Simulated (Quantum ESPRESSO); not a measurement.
# Monolayer T-CdI2, strain +3 %: surface electronic structure

Aim: the bands that angle-resolved photoemission would see on monolayer T-CdI2, strain +3 %, and the vacuum level. Spin–orbit coupling is left out of the bands unless a step names it.

Calculated with Quantum ESPRESSO 7.5; DFT, PBEsol, plane waves, ultrasoft GBRV pseudopotentials, scalar-relativistic.

## (1) Set-up

The cell holds 3 atoms: 2 I and 1 Cd. Cell: a = 4.371 Å, b = 4.371 Å, c = 18.419 Å, α = 90.0°, β = 90.0°, γ = 120.0°. It derives from CdI2. How the cell was made: sheets cut from a layered crystal; 1 sheet; biaxial strain (%): 3. Regions: L1, 1 atom (1 I); L2, 1 atom (1 Cd); L3, 1 atom (1 I). Vacuum lies along c.

## (2) Relaxation

The cut or typed positions aren't at rest, and spectra shift with geometry, so the relaxation comes first. A dispersion term is on.

File relax.in:

```
&control
  calculation = 'relax'
  prefix = 'pes'
  outdir = './tmp'
  pseudo_dir = './pp'
  tprnfor = .true.
  nstep = 45
  forc_conv_thr = 0.00117
/
&system
  ibrav = 0
  nat = 3
  ntyp = 2
  ecutwfc = 40.0
  ecutrho = 200.0
  occupations = 'smearing'
  nbnd = 21
  smearing = 'fd'
  degauss = 0.00147
  vdw_corr = 'dft-d3'
  dftd3_version = 4
/
&electrons
  conv_thr = 1.8e-08
  mixing_beta = 0.3
  electron_maxstep = 120
  mixing_mode = 'local-TF'
/
&ions
/
ATOMIC_SPECIES
I 126.9045 i_pbesol_v1.uspp.F.UPF
Cd 112.4140 cd_pbesol_v1.uspp.F.UPF
CELL_PARAMETERS angstrom
 4.371320000 0.000000000 0.000000000
 -2.185660000 3.785674168 0.000000000
 0.000000000 0.000000000 18.418525600
ATOMIC_POSITIONS crystal
I 0.333333333 0.666666667 0.592801283
Cd 0.000000000 0.000000000 0.500000000
I 0.666666667 0.333333333 0.407198717
K_POINTS automatic
6 6 1 0 0 0
```

Started as:

```bash
OMP_NUM_THREADS=1 mpirun -n 4 pw.x -nk 4 -in relax.in > relax.out
```

The log of the run:

```text
Program PWSCF v.7.5 starts

     This program is part of the open-source Quantum ESPRESSO suite
     for quantum simulation of materials; please cite
         "P. Giannozzi et al., J. Phys.:Condens. Matter 21 395502 (2009);
         "P. Giannozzi et al., J. Phys.:Condens. Matter 29 465901 (2017);
         "P. Giannozzi et al., J. Chem. Phys. 152 154105 (2020);
          URL
     in publications or presentations arising from this work. More details at

     Parallel version (MPI & OpenMP), running on       4 processor cores
     Number of MPI processes:                 4
     Threads/MPI process:                     1

     MPI processes distributed on     1 nodes
     62951 MiB available memory on the printing compute node when the environment starts

     Current dimensions of program PWSCF are:
     Max number of different atomic species (ntypx) = 10
     Max number of k-points (npk) =  40000
     Max angular momentum in pseudopotentials (lmaxx) =  4
     Message from routine setup:
     using ibrav=0 with symmetry is DISCOURAGED, use correct ibrav instead

     K-points division:     npool     =       4
     Subspace diagonalization in iterative solution of the eigenvalue problem:
     a serial algorithm will be used

     G-vector sticks info
     --------------------
     sticks:   dense  smooth     PW     G-vecs:    dense   smooth      PW
     Sum         955     745    211                98311    70329   11001

     Using Slab Decomposition

     bravais-lattice index     =            0
     lattice parameter (alat)  =       8.2606  a.u.
     unit-cell volume          =    2056.8721 (a.u.)^3
     number of atoms/cell      =            3
     number of atomic types    =            2
     number of electrons       =        26.00
     number of Kohn-Sham states=           21
     kinetic-energy cutoff     =      40.0000  Ry
     charge density cutoff     =     200.0000  Ry
     scf convergence threshold =      1.8E-08
     mixing beta               =       0.3000
     number of iterations used =            8  local-TF  mixing
     energy convergence thresh.=      1.0E-04
     force convergence thresh. =      1.2E-03
     Exchange-correlation= SLA  PW   PSX  PSC
                           (   1   4  10   8   0   0   0)
     nstep                     =           45

     celldm(1)=   8.260598  celldm(2)=   0.000000  celldm(3)=   0.000000
     celldm(4)=   0.000000  celldm(5)=   0.000000  celldm(6)=   0.000000

     crystal axes: (cart. coord. in units of alat)
               a(1) = (   1.000000   0.000000   0.000000 )
               a(2) = (  -0.500000   0.866025   0.000000 )
               a(3) = (   0.000000   0.000000   4.213493 )

     reciprocal axes: (cart. coord. in units 2 pi/alat)
               b(1) = (  1.000000  0.577350 -0.000000 )
               b(2) = (  0.000000  1.154701  0.000000 )
               b(3) = (  0.000000 -0.000000  0.237333 )

     PseudoPot. # 1 for I  read from file:
     ./pp/i_pbesol_v1.uspp.F.UPF
     Pseudo is Ultrasoft + core correction, Zval =  7.0
     Generated by new atomic code, or converted to UPF format
     Using radial grid of  893 points,  6 beta functions with:
                l(1) =   0
                l(2) =   0
                l(3) =   1
                l(4) =   1
                l(5) =   2
                l(6) =   2
     Q(r) pseudized with  8 coefficients,  rinner =    1.500   1.500   1.500
                                                       1.500   1.500

     PseudoPot. # 2 for Cd read from file:
     ./pp/cd_pbesol_v1.uspp.F.UPF
     Pseudo is Ultrasoft + core correction, Zval = 12.0
     Generated by new atomic code, or converted to UPF format
     Using radial grid of  889 points,  6 beta functions with:
                l(1) =   0
                l(2) =   0
                l(3) =   1
                l(4) =   1
                l(5) =   2
                l(6) =   2
     Q(r) pseudized with  6 coefficients,  rinner =    1.000   1.000   1.000
                                                       1.000   1.000

     atomic species   valence    mass     pseudopotential
     I                 7.00   126.90450     I ( 1.00)
     Cd               12.00   112.41400     Cd( 1.00)

     12 Sym. Ops., with inversion, found

   Cartesian axes

     site n.     atom                  positions (alat units)
         1        I      tau(   1) = (  -0.0000000   0.5773503   2.4977640  )
         2        Cd     tau(   2) = (   0.0000000   0.0000000   2.1067464  )
         3        I      tau(   3) = (   0.5000000   0.2886751   1.7157289  )

     --------------------------------------------
     DFT-D3 Dispersion Correction (3-body terms):
     --------------------------------------------
       Reference C6 values for interpolation:

         atom   Coordination number   C6
         Cd         0.000           936.38
         Cd         1.954           526.90
         I          0.000           703.93
         I          0.997           717.00

       Values used:

         atom   Coordination number  R0_AB[au]  C6      C8
         I          3.046            3.532    717.00  65856.01
         Cd         5.316            3.271    526.90  49267.81
         I          3.046            3.532    717.00  65856.01

         Molecular C6 ( Ry / a.u.^6 ) =      5848.14

     number of k points=     7  Fermi-Dirac smearing, width (Ry)=  0.0015
                       cart. coord. in units 2pi/alat
        k(    1) = (   0.0000000   0.0000000   0.0000000), wk =   0.0555556
        k(    2) = (   0.0000000   0.1924501   0.0000000), wk =   0.3333333
        k(    3) = (   0.0000000   0.3849002   0.0000000), wk =   0.3333333
        k(    4) = (   0.0000000  -0.5773503   0.0000000), wk =   0.1666667
        k(    5) = (   0.1666667   0.2886751   0.0000000), wk =   0.3333333
        k(    6) = (   0.1666667   0.4811252   0.0000000), wk =   0.6666667
        k(    7) = (   0.3333333   0.5773503   0.0000000), wk =   0.1111111

     Dense  grid:    98311 G-vectors     FFT dimensions: (  40,  40, 160)

     Smooth grid:    70329 G-vectors     FFT dimensions: (  36,  36, 144)

     Estimated max dynamical RAM per process >     151.21 MB

     Estimated total dynamical RAM >     532.85 MB

     Check: negative core charge=   -0.000002

     Initial potential from superposition of free atoms

     starting charge      25.4998, renormalised to      26.0000

     negative rho (up, down):  2.147E-02 0.000E+00
     Starting wfcs are   17 randomized atomic wfcs +    4 random wfcs

     total cpu time spent up to now is        3.0 secs

     per-process dynamical memory:    77.1 Mb

[...]
the Fermi energy is    -1.9466 ev

!    total energy              =    -244.90244460 Ry
     estimated scf accuracy    <          4.4E-10 Ry
     smearing contrib. (-TS)   =       0.00000000 Ry
     internal energy E=F+TS    =    -244.90244460 Ry

     The total energy is F=E-TS. E is the sum of the following terms:
     one-electron contribution =    -505.65553195 Ry
     hartree contribution      =     262.96375398 Ry
     xc contribution           =    -134.77328810 Ry
     ewald contribution        =     132.60591685 Ry
     DFT-D3 Dispersion         =      -0.04329537 Ry

     convergence has been achieved in   9 iterations

[...]
Forces acting on atoms (cartesian axes, Ry/au):

     atom    1 type  1   force =     0.00000000    0.00000000   -0.00122363
     atom    2 type  2   force =     0.00000000    0.00000000    0.00000000
     atom    3 type  1   force =     0.00000000    0.00000000    0.00122363

     Total force =     0.001730     Total SCF correction =     0.000025
     Energy error            =      3.8E-04 Ry
     Gradient error          =      1.2E-03 Ry/Bohr

     number of scf cycles    =   6
     number of bfgs steps    =   5

     energy             old  =    -244.9020632177 Ry
     energy             new  =    -244.9024445967 Ry

     CASE: energy            _new < energy            _old

     new trust radius        =       0.0127925043 bohr
     new conv_thr            =       0.0000000002 Ry

ATOMIC_POSITIONS (crystal)
I                0.3333333330        0.6666666670        0.5884721038
Cd               0.0000000000        0.0000000000        0.5000000000
I                0.6666666670        0.3333333330        0.4115278962

     XML data file
     NEW-OLD atomic charge density approx. for the potential

     Check: negative core charge=   -0.000002

     negative rho (up, down):  2.125E-02 0.000E+00

     total cpu time spent up to now is       88.2 secs

     per-process dynamical memory:    81.3 Mb

     Self-consistent Calculation

     iteration #  1     ecut=    40.00 Ry     beta= 0.30
     Davidson diagonalization with overlap
     ethr =  1.00E-06,  avg # of iterations =  3.0

     Threshold (ethr) on eigenvalues was too large:
     Diagonalizing with lowered threshold

     Davidson diagonalization with overlap
     ethr =  5.87E-09,  avg # of iterations =  5.0

     negative rho (up, down):  2.125E-02 0.000E+00

     total cpu time spent up to now is       91.2 secs

     total energy              =    -244.90246037 Ry
     estimated scf accuracy    <       0.00000169 Ry

     iteration #  2     ecut=    40.00 Ry     beta= 0.30
     Davidson diagonalization with overlap
     ethr =  6.48E-09,  avg # of iterations =  1.0

     negative rho (up, down):  2.126E-02 0.000E+00

     total cpu time spent up to now is       92.9 secs

     total energy              =    -244.90245999 Ry
     estimated scf accuracy    <       0.00000106 Ry

     iteration #  3     ecut=    40.00 Ry     beta= 0.30
     Davidson diagonalization with overlap
     ethr =  4.09E-09,  avg # of iterations =  2.0

     negative rho (up, down):  2.126E-02 0.000E+00

     total cpu time spent up to now is       94.7 secs

     total energy              =    -244.90246008 Ry
     estimated scf accuracy    <       0.00000004 Ry

     iteration #  4     ecut=    40.00 Ry     beta= 0.30
     Davidson diagonalization with overlap
     ethr =  1.55E-10,  avg # of iterations =  2.3

     negative rho (up, down):  2.126E-02 0.000E+00

     total cpu time spent up to now is       96.6 secs

     total energy              =    -244.90246009 Ry
     estimated scf accuracy    <          3.9E-09 Ry

     iteration #  5     ecut=    40.00 Ry     beta= 0.30
     Davidson diagonalization with overlap
     ethr =  1.50E-11,  avg # of iterations =  2.9

     negative rho (up, down):  2.126E-02 0.000E+00

     total cpu time spent up to now is       98.4 secs

     total energy              =    -244.90246009 Ry
     estimated scf accuracy    <          8.6E-10 Ry

     iteration #  6     ecut=    40.00 Ry     beta= 0.30
     Davidson diagonalization with overlap
     ethr =  3.32E-12,  avg # of iterations =  2.3

     negative rho (up, down):  2.125E-02 0.000E+00

     total cpu time spent up to now is       99.5 secs

     End of self-consistent calculation

          k = 0.0000 0.0000 0.0000 (  8801 PWs)   bands (ev):

[...]
3.1657   3.1657   3.1899   4.0182   5.1435

          k = 0.0000 0.1925 0.0000 (  8797 PWs)   bands (ev):

[...]
3.3283   3.4665   3.5980   4.4993   4.7977

          k = 0.0000 0.3849 0.0000 (  8770 PWs)   bands (ev):

[...]
3.9878   4.0997   4.3472   4.6290   5.1027

          k = 0.0000-0.5774 0.0000 (  8798 PWs)   bands (ev):

   -14.1497 -14.1390 -10.2070 -10.1247 -10.0232  -9.9899  -9.8827  -6.5951
    -5.5685  -4.2968  -4.1387  -3.1435  -3.0074  -0.3277   2.2688   3.6495
     3.8263   4.1439   5.3590   5.3617   5.6232

          k = 0.1667 0.2887 0.0000 (  8792 PWs)   bands (ev):

   -14.4053 -14.1023 -10.2017 -10.1014 -10.0651 -10.0294 -10.0203  -6.1350
    -4.7315  -4.4945  -3.6140  -3.3356  -3.0766   0.4382   2.8762   3.0182
     3.5582   3.9733   4.2307   4.6405   4.8735

          k = 0.1667 0.4811 0.0000 (  8768 PWs)   bands (ev):

   -14.1889 -14.1014 -10.1649 -10.0973 -10.0309 -10.0027  -9.9370  -6.4912
    -5.3334  -4.7084  -4.1843  -3.3444  -3.0701   0.1900   3.0438   3.5432
     4.0088   4.2383   4.8139   5.3989   5.5900

          k = 0.3333 0.5774 0.0000 (  8784 PWs)   bands (ev):

   -14.1073 -14.1073 -10.0771 -10.0771 -10.0170 -10.0009 -10.0009  -6.5318
    -5.1061  -5.1061  -4.6747  -3.2498  -3.2498   0.4149   3.5930   3.5930
     4.7077   4.8031   5.3624   5.3624   5.4085

     the Fermi energy is    -1.9489 ev

!    total energy              =    -244.90246009 Ry
     estimated scf accuracy    <          1.4E-10 Ry
     smearing contrib. (-TS)   =       0.00000000 Ry
     internal energy E=F+TS    =    -244.90246009 Ry

     The total energy is F=E-TS. E is the sum of the following terms:
     one-electron contribution =    -506.58717198 Ry
     hartree contribution      =     263.42859321 Ry
     xc contribution           =    -134.77761321 Ry
     ewald contribution        =     133.07707260 Ry
     DFT-D3 Dispersion         =      -0.04334071 Ry

     convergence has been achieved in   6 iterations

     negative rho (up, down):  2.125E-02 0.000E+00

     Forces acting on atoms (cartesian axes, Ry/au):

     atom    1 type  1   force =     0.00000000    0.00000000    0.00001798
     atom    2 type  2   force =    -0.00000000   -0.00000000    0.00000000
     atom    3 type  1   force =    -0.00000000   -0.00000000   -0.00001798

     Total force =     0.000025     Total SCF correction =     0.000009
     SCF correction compared to forces is large: reduce conv_thr to get better values
     Energy error            =      1.5E-05 Ry
     Gradient error          =      1.8E-05 Ry/Bohr

     bfgs converged in   7 scf cycles and   6 bfgs steps
     (criteria: energy <  1.0E-04 Ry, force <  1.2E-03 Ry/Bohr)

     End of BFGS Geometry Optimization

     Final energy             =    -244.9024600920 Ry

     File ./tmp/pes.bfgs deleted, as requested
Begin final coordinates

ATOMIC_POSITIONS (crystal)
I                0.3333333330        0.6666666670        0.5884721038
Cd               0.0000000000        0.0000000000        0.5000000000
I                0.6666666670        0.3333333330        0.4115278962
End final coordinates

     XML data file, charge density, pseudopotentials, collected wavefunctions

     Called by init_run:

     Called by electrons:

     Called by c_bands:

     Called by *egterg:

     Called by h_psi:
                                        0.00s GPU  (     444 calls)

     General routines

     Parallel routines

=------------------------------------------------------------------------------=
   JOB DONE.
=------------------------------------------------------------------------------=
```

It took 1.7 min on 4 MPI ranks of Intel Xeon at 2.70GHz, shared host.

Step by step:

```
step  energy less that of the first step (eV)  largest force (eV/Å)
   1                                   0.0000                0.3568
   2                                  -0.0050                0.3265
   3                                  -0.0100                0.2923
   4                                  -0.0165                0.2397
   5                                  -0.0237                0.1581
   6                                  -0.0289                0.0315
   7                                  -0.0291                0.0005
```

The atoms that moved most (Å):

```
atom     dx     dy      dz  length
  I3  0.000  0.000   0.080   0.080
  I1  0.000  0.000  -0.080   0.080
```

The relaxed structure:

```xyz
3
Lattice="4.3713 0.0000 0.0000 -2.1857 3.7857 0.0000 0.0000 0.0000 18.4185" Properties=species:S:1:pos:R:3
I     0.0000    2.5238   10.8388
Cd    0.0000    0.0000    9.2093
I     2.1857    1.2619    7.5797
```

This step gave:

```yaml
free_energy: -3332.0677 eV
fermi_energy: -1.949 eV
gap_on_the_k_mesh: 2.576 eV
```

The relaxation ends 9.7 meV an atom lower, with a largest force of 4.6e-4 eV/Å.

(Continued in part 2 of 4.)

[Logs are printed without paths, hosts, clocks, repeated set-up lines and the standing remarks that a program may print on its own settings, such as how far it seeks lower states.]

[Hosts, paths, dates, database ids (printed as entryN), source tags and the programs' standing remarks are cut or masked in the printed files.]

[Maps of the electrostatic potential energy from the unnamed code leave out the sawtooth potential of an applied field or a dipole correction, so their vacuum need not be flat; work functions include it.]
